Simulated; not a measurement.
The system is CoTe2 (Mattagamite), space group Pnnm.

Symmetry: Pnnm, No. 58, orthorhombic system. The conventional cell has a = 5.301 Å, b = 6.298 Å, c = 3.882 Å, α = 90.00°, β = 90.00°, γ = 90.00°. Nearest to Co lie 6 Te at 2.55 to 2.60 Å. Nearest to Te lie 3 Co at 2.55 to 2.60 Å and 1 Te at 2.92 Å. Farther neighbours and most contacts between anions are not listed.

```yaml
crystal:
  lattice:
    - [5.30100, 0.00000, 0.00000]
    - [0.00000, 6.29800, 0.00000]
    - [0.00000, 0.00000, 3.88200]
  atoms:
    - { symbol: Co, position: [0.00000, 0.00000, 0.00000] }
    - { symbol: Co, position: [0.50000, 0.50000, 0.50000] }
    - { symbol: Te, position: [0.22000, 0.36000, 0.00000] }
    - { symbol: Te, position: [0.28000, 0.86000, 0.50000] }
    - { symbol: Te, position: [0.78000, 0.64000, 0.00000] }
    - { symbol: Te, position: [0.72000, 0.14000, 0.50000] }
```

Level of theory: PBEsol with U = 3.5 eV on Co d; plane-wave spin-polarised DFT, collinear, default PAW files, self-consistent single point. Run with cutoff 420 eV, 4×4×6 k-mesh, Fermi-Dirac occupations, smearing width 0.05 eV, initial order ferro ++, supercell matrix ([1, 0, 0], [0, 1, 0], [0, 0, 1]), start orbitals atoms, PAW set soft 2, starting moments 3 3 0 0 0 0 μB. The run is spin-polarised. Functional: PBEsol with U = 3.5 eV on Co d. The cell is a database entry; whether it is the phase that this substance takes at low temperature was not checked, so the results belong to this structure alone. This state has no gap, for one spin at least.

The database entry behind the starting cell is an old determination (1938), so it need not match the best structure at ambient conditions.

Q: What does the calculation give for the site moment?

The site moments add up to 2.24 μB, near the cell's 2.01 μB; the space between the atoms is polarised against them. Symmetry leaves 2 kinds of site among the 6 atoms, and equivalent atoms carry values of equal size. Of the site moment by atom, the largest in size is 1.23 μB, on Co1.

Site moment by atom:

```tsv
atom	site moment (μB)
Co1	1.23
Co2	1.23
Te3	-0.06
Te4	-0.06
Te5	-0.06
Te6	-0.06
```

The run (SCF, PBEsol+U, spin-polarised, CoTe2, 6 atoms, k-mesh 4×4×6, cutoff 420 eV) took 69 s on 4 threads of Arm Neoverse V2, shared host.

[Logs and program files are shortened in this print: banners, set-up blocks, solver, clock and traceback lines can be left out without a mark of their own.]

[Logs are printed without paths, hosts, clocks, repeated set-up lines and the standing remarks that a program may print on its own settings, such as how far it seeks lower states.]

[Hosts, paths, dates, database ids (printed as entryN), source tags and the programs' standing remarks are cut or masked in the printed files.]

[Where a cell is said to come from a database of computed structures, the database is the Materials Project.]
